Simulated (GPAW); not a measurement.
# Energy-loss spectra of AlCo at finite momentum

Aim: the loss function of AlCo against energy and momentum transfer, as electron energy-loss or inelastic X-ray scattering sees it.

Main program and level: GPAW 26.7.0; DFT, PBE, plane-wave PAW (GPAW data sets), scalar-relativistic, RPA, finite momentum transfer.

**1. Starting point**

Symmetry: Pm-3m, No. 221, cubic system. The conventional cell has a = 2.819 Å, b = 2.819 Å, c = 2.819 Å, α = 90.00°, β = 90.00°, γ = 90.00°. Nearest to Co lie 8 Al at 2.44 Å. Nearest to Al lie 8 Co at 2.44 Å. Farther neighbours are not listed.

**2. Ground state**

The self-consistent density comes first; it also tells whether there is a gap, which decides the occupations and the need for a Drude term.

This step: DFT, PBE, plane-wave PAW (GPAW data sets), scalar-relativistic, ground state (GPAW 26.7.0).

The input, gs.py:

```python
from ase import Atoms
from ase.dft.bandgap import bandgap
from gpaw import GPAW, PW, FermiDirac

atoms = Atoms(['Co', 'Al'],
              cell=[[2.819403210000, 0.000000000000, 0.000000000000],
                    [0.000000000000, 2.819403210000, 0.000000000000],
                    [0.000000000000, 0.000000000000, 2.819403210000]],
              scaled_positions=[[0.500000000000, 0.500000000000, 0.500000000000],
                                [0.000000000000, 0.000000000000, 0.000000000000]],
              pbc=[True, True, True])
atoms.calc = GPAW(mode=PW(500), xc='PBE', kpts={'size': (8, 8, 8), 'gamma': True},
                  occupations=FermiDirac(0.05), maxiter=150, txt='gs.txt')
print('energy (eV)', atoms.get_potential_energy())
print('Fermi level (eV)', atoms.calc.get_fermi_level())
print('valence electrons', atoms.calc.get_number_of_electrons())
print('gap (eV)', bandgap(atoms.calc, output=None)[0])
print('direct gap (eV)', bandgap(atoms.calc, direct=True, output=None)[0])
atoms.calc.write('gs.gpw')
```

Launch:

```console
$ OMP_NUM_THREADS=1 python gs.py
```

Numbers of over 12 decimals in the logs are rounded to 6 here.

The program printed:

```text
__  _  _
 | _ |_)|_||  |
 |__||  | ||/\| - 26.7.0

Versions:
  Python: 3.12.14
  ASE:    3.29.0
  Numpy:  2.5.5
  Scipy:  1.18.1
  Libxc:  7.0.0

Input parameters:
  mode=PW(ecut=500.0),
  kpts=MonkhorstPack(size=(8, 8, 8), gamma=True),
  maxiter=150,
  occupations=Occupations(name='fermi-dirac', width=0.05, fixmagmom=False),
  xc=XC(name='PBE')

Diagonalizing LCAO Hamiltonian
Converting LCAO to pw mode
   .------.
[...]
| band index |      eig [eV] | occ [0-2] |
|          0 |        -0.773 |     2.000 |
|          1 |         7.457 |     2.000 |
|          2 |         7.457 |     2.000 |
[...]
|         10 |        19.451 |     0.000 |
|         11 |        26.338 |     0.000 |

No gap
No difference between direct/indirect transitions

--- standard output ---
energy (eV) -13.071663
Fermi level (eV) 10.577748
valence electrons 12.0
gap (eV) 0.0
direct gap (eV) 0.0
[key lines of the parts left out:]
Converged in 9 steps
Free energy:     -13.075538
dipole moment: (-4.810774, -4.810774, -4.810774)  # |e|*Ang
```

Wall time 5.8 s (1 thread of Arm Neoverse V1, shared host); peak memory 0.13 GiB.

This run has no spin polarisation, although Co can carry a moment.

Read-outs, printed or worked out from the files:

- energy: -13.07 eV
- Fermi energy: 10.58 eV
- electrons: 12

There are states at the Fermi level within the smearing, so the occupations stay smeared.

**3. Bands for the response**

The response needs many more empty bands than the density does.

This step: DFT, PBE, plane-wave PAW (GPAW data sets), scalar-relativistic, bands at fixed density (GPAW 26.7.0).

The input, nscf.py:

```python
from ase.dft.bandgap import bandgap
from gpaw import GPAW, FermiDirac

calc = GPAW('gs.gpw').fixed_density(kpts={'size': (15, 15, 15), 'gamma': True}, nbands=32, convergence={'bands': 26},
                                    occupations=FermiDirac(0.05), txt='nscf.txt')
print('gap (eV)', bandgap(calc, output=None)[0])
print('direct gap (eV)', bandgap(calc, direct=True, output=None)[0])
print('top band over the Fermi level (eV)', min(calc.get_eigenvalues(kpt=k)[25] for k in range(len(calc.get_ibz_k_points()))) - calc.get_fermi_level())
calc.write('full.gpw', mode='all')
```

Launch:

```console
$ OMP_NUM_THREADS=1 python nscf.py
```

The program printed:

```text
Diagonalizing LCAO Hamiltonian
Converting LCAO to pw mode
convergence criteria:
- Maximum integral of absolute [eigenst]ate change: 4e-08 eV^2 / valence electron
maximum number of iterations: 150

SCF iterations
|iter     |      energy | eigst |  dens |
|iter:   1||             | +3.15 |       |
|iter:   2||             | +1.93 |       |
|iter:   3||             | +0.12 |       |
[...]
|iter:   8||             | -6.73 |       |
|iter:   9||             | -7.29 |       |
|iter:  10||             | -7.63c|       |
SCF steps: 10
  __  _  _
 | _ |_)|_||  |
 |__||  | ||/\| - 26.7.0

Versions:
  Python: 3.12.14
  ASE:    3.29.0
  Numpy:  2.5.5
  Scipy:  1.18.1
  Libxc:  7.0.0

Input parameters:
  mode=PW(ecut=500.0),
  convergence={'bands': 26},
  gpts=array([15, 15, 15]),
  kpts=MonkhorstPack(size=(15, 15, 15), gamma=True),
  maxiter=150,
  nbands=32,
  occupations=Occupations(name='fermi-dirac', width=0.05, fixmagmom=False),
  parallel={},
  xc=XC(name='PBE')

--- standard output ---
gap (eV) 0.0
direct gap (eV) 0.0
top band over the Fermi level (eV) 31.352810
```

It took 35 s on 1 thread; peak memory 0.18 GiB.

**4. Loss at finite momentum**

The inverse dielectric function at finite momentum is what electrons and inelastic X-rays measure.

This step: DFT, PBE, plane-wave PAW (GPAW data sets), scalar-relativistic, RPA, finite momentum transfer (GPAW 26.7.0).

The input, eels.py:

```python
import numpy as np
from gpaw.response.df import DielectricFunction

df = DielectricFunction('full.gpw', frequencies={'type': 'nonlinear', 'domega0': 0.03, 'omega2': 8},
                        ecut=50,
                        eta=0.15,
                        nbands=26,
                        txt='df.txt')
for i, q_c in enumerate([[0.0666666667, 0.0000000000, 0.0000000000], [0.1333333333, 0.0000000000, 0.0000000000], [0.2000000000, 0.0000000000, 0.0000000000], [0.2666666667, 0.0000000000, 0.0000000000], [0.3333333333, 0.0000000000, 0.0000000000], [0.4000000000, 0.0000000000, 0.0000000000]]):
    df.get_eels_spectrum(xc='RPA', q_c=np.array(q_c), filename=f'eels_{i}.csv')
```

Launch:

```console
$ OMP_NUM_THREADS=1 python eels.py
```

The program printed:

```text
Using integrator: PointIntegrator
NonLinearFrequencyDescriptor(from 0.000 to 51.018 eV, 468 points)
Nonperiodic BCs:  [False False False]
Using integrator: PointIntegrator
NonLinearFrequencyDescriptor(from 0.000 to 51.018 eV, 468 points)
Nonperiodic BCs:  [False False False]
Using integrator: PointIntegrator

Calculating chi0 body with:
    Ground state adapter containing:
    Number of spins: 1
    Number of kpoints: 3375
    Number of irreducible kpoints: 120
    Number of completely occupied states: 3
    Number of partially occupied states: 7

    Linear response parametrization:
    q_c: [0.0666666667, 0.0, 0.0]
    Number of frequency points: 468
    Planewave cutoff: 50.0
    Number of bands: 26
    Number of planewaves: 19
    Broadening (eta): 0.15

Integrating chi0 body.

Symmetries of q_c:
    Direct symmetries (Uq -> q): 8
    Indirect symmetries (TUq -> q): 0
In total 8 allowed symmetries.

540 groups of equivalent kpoints. 84.0% reduction.

Integral kind: spectral function
```

The job ended after 46 s (1 thread; peak memory 0.23 GiB).

Read-outs, printed or worked out from the files:

| Property | Result |
| --- | --- |
| centre of weight of the strongest loss peak in the window | 21.53 eV |

The momentum lies along (1.00, 0.00, 0.00); shown as far as the bands summed reach, 31 eV; sum at mesh points, not converged in k. Loss function −Im 1/ε(q,E) against energy loss; read off at these points:

| energy loss (eV) | q = 0.15 Å⁻¹ | q = 0.30 Å⁻¹ | q = 0.45 Å⁻¹ | q = 0.59 Å⁻¹ | q = 0.74 Å⁻¹ | q = 0.89 Å⁻¹ |
| --- | --- | --- | --- | --- | --- | --- |
| 0.0 | 0 | 0 | 0 | 0 | 0 | 0 |
| 1.0 | 0.0240 | 0.0197 | 0.0181 | 0.0154 | 0.0132 | 0.0130 |
| 2.0 | 0.0654 | 0.0549 | 0.0381 | 0.0342 | 0.0309 | 0.0260 |
| 3.0 | 0.109 | 0.0918 | 0.0735 | 0.0574 | 0.0470 | 0.0401 |
| 4.0 | 0.0969 | 0.0873 | 0.0869 | 0.0924 | 0.0858 | 0.0817 |
| 5.0 | 0.0974 | 0.110 | 0.119 | 0.114 | 0.0946 | 0.0890 |
| 6.0 | 0.0887 | 0.0921 | 0.111 | 0.122 | 0.122 | 0.119 |
| 7.0 | 0.100 | 0.0892 | 0.0780 | 0.0930 | 0.0988 | 0.101 |
| 8.0 | 0.144 | 0.124 | 0.114 | 0.110 | 0.110 | 0.113 |
| 9.0 | 0.144 | 0.137 | 0.131 | 0.123 | 0.122 | 0.129 |
| 10.0 | 0.167 | 0.159 | 0.143 | 0.146 | 0.138 | 0.148 |
| 11.0 | 0.218 | 0.209 | 0.199 | 0.185 | 0.182 | 0.183 |
| 12.0 | 0.254 | 0.253 | 0.247 | 0.244 | 0.225 | 0.212 |
| 13.0 | 0.326 | 0.313 | 0.308 | 0.296 | 0.281 | 0.257 |
| 14.0 | 0.450 | 0.457 | 0.431 | 0.426 | 0.371 | 0.358 |
| 15.0 | 0.648 | 0.612 | 0.612 | 0.590 | 0.565 | 0.513 |
| 16.0 | 0.867 | 0.841 | 0.776 | 0.757 | 0.720 | 0.705 |
| 17.0 | 1.10 | 1.08 | 1.07 | 1.03 | 0.973 | 0.905 |
| 18.0 | 1.41 | 1.38 | 1.34 | 1.35 | 1.31 | 1.11 |
| 19.0 | 1.63 | 1.57 | 1.56 | 1.49 | 1.45 | 1.31 |
| 20.0 | 2.00 | 1.98 | 1.94 | 1.86 | 1.64 | 1.49 |
| 21.0 | 2.26 | 2.11 | 1.98 | 1.87 | 1.71 | 1.51 |
| 21.6 | 2.18 | 2.16 | 2.14 | 1.97 | 1.78 | 1.56 |
| 22.0 | 2.31 | 2.22 | 2.01 | 1.89 | 1.75 | 1.51 |
| 23.0 | 2.16 | 2.15 | 2.10 | 1.98 | 1.78 | 1.53 |
| 23.4 | 2.22 | 2.11 | 2.10 | 2.03 | 1.79 | 1.58 |
| 24.0 | 1.85 | 1.92 | 1.92 | 1.85 | 1.66 | 1.56 |
| 25.0 | 1.39 | 1.32 | 1.39 | 1.43 | 1.41 | 1.52 |
| 26.0 | 0.877 | 0.945 | 1.02 | 1.09 | 1.10 | 1.24 |
| 27.0 | 0.720 | 0.721 | 0.709 | 0.751 | 0.760 | 0.846 |
| 28.0 | 0.668 | 0.666 | 0.693 | 0.725 | 0.733 | 0.804 |
| 29.0 | 0.458 | 0.499 | 0.516 | 0.535 | 0.534 | 0.570 |
| 30.0 | 0.435 | 0.445 | 0.464 | 0.476 | 0.454 | 0.553 |
| 31.0 | 0.273 | 0.292 | 0.330 | 0.343 | 0.311 | 0.362 |

The loss function −Im 1/ε(q,E) (q = 0.15 Å⁻¹) has its highest peak at 21.9 eV.

**5. Outcome**

* centre of weight of the strongest loss peak in the window (loss at finite momentum, q = 0.15 per Å): 21.5 eV

What this shows: At q = 0.15 Å⁻¹ the loss function has distinct maxima near 18.5 eV, 21.0 eV and 21.9 eV. Loss at finite momentum: the centre of weight of the main loss peak, taken over the points above half height, moves from 21.5 eV at q = 0.15 Å⁻¹ to 21.9 eV at 0.74 Å⁻¹. Heights and fine structure depend on the k-mesh and the broadening typed. The window ends at 31 eV, and stronger loss can lie above it. 

[Machine, clock and banner lines and Python warnings are left out of the logs.]

[Logs are printed without paths, hosts, clocks, repeated set-up lines and the standing remarks that a program may print on its own settings, such as how far it seeks lower states.]

[Hosts, paths, dates, database ids (printed as entryN), source tags and the programs' standing remarks are cut or masked in the printed files.]
